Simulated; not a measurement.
# Be, mode at q = (0, 0, -0.5) of 53.8i cm⁻¹, pattern of space group no. 63: energy from the parent against largest atomic shift, fitted and tested on a withheld row

System: Be, mode at q = (0, 0, -0.5) of 53.8i cm⁻¹, pattern of space group no. 63, 2 Be in the cell. Cell as run: a = 2.158, b = 2.158, c = 3.525 Å, angles 90.0, 90.0, 109.5°, 2 atoms. From the study “Be (Im-3m, 1 atom in the cell): a soft mode frozen in”.

Method: DFT PBEsol, scalar-relativistic, plane waves, PAW; PAW set soft_1. Settings shared by all rows: cutoff 420 eV, Methfessel-Paxton occupations, smearing width 0.2 eV. Each path keeps the symmetry of its pattern, so a lower phase may lie along a pattern not tried. A phonon run warned that its eigensolver left some bands unconverged in a pass.

Results; the value marked ? is withheld:

```csv
largest atomic shift (Å),energy from the parent (meV/atom)
0,0.00
0.04,-0.36
0.08,?
0.14,-3.39
0.22,1.72
0.32,53.69
```

Choose a law, fit it, and give the withheld energy from the parent (largest atomic shift = 0.08 Å).

**Law.** Measured from the parent, where it is zero, the energy is expanded in even powers of the amplitude, as for a mode whose two signs are alike. In symbols, E = c2 u² + c4 u⁴ + c6 u⁶, with energy from the parent in meV/atom.

**Fit.** Least squares on 4 rows gives c2 = -292.401, c4 = 5696.93 and c6 = 22254.4.

```csv
largest atomic shift (Å),computed,fit,computed − fit
0.04,-0.36,-0.453,0.093
0.14,-3.39,-3.375,-0.015
0.22,1.72,1.716,0.004
0.32,53.69,53.690,0.000
```

The quadratic term is negative, so the parent is unstable along this mode; the fit's minimum lies at u = 0.151 Å, 3.44 meV/atom down.

**Prediction.** At largest atomic shift = 0.08 Å the law predicts -1.632 meV/atom. The computed value is -1.14 meV/atom, 0.492 above the prediction. The row lies between fitted rows, so this is an interpolation.

So the prediction fails: the law follows the fitted rows but not this one.

Wall times in the study that this comes from, which may hold more runs than are used here (PBEsol, Be, cutoff 420 eV), all on 4 threads of Arm Neoverse V1, shared host:

| run | atoms | k-mesh | q-mesh | runs | wall time |
| --- | --- | --- | --- | --- | --- |
| SCF | 1 | 10×10×10 | – | 1 | 0.73 s |
| cell relaxation | 1 | 24×24×24 | – | 2 | 2.2 s each |
| DFPT phonons | 1 | 24×24×24 | 6×6×6 | 3 | 2.4 to 2.5 min each |
| SCF | 1 | 24×24×24 | – | 2 | 0.56 to 0.57 s each |
| SCF | 2 | 20×20×12 | – | 6 | 1.4 to 2.1 s each |

[Logs are printed without paths, hosts, clocks, repeated set-up lines and the standing remarks that a program may print on its own settings, such as how far it seeks lower states.]

[Hosts, paths, dates, database ids (printed as entryN), source tags and the programs' standing remarks are cut or masked in the printed files.]
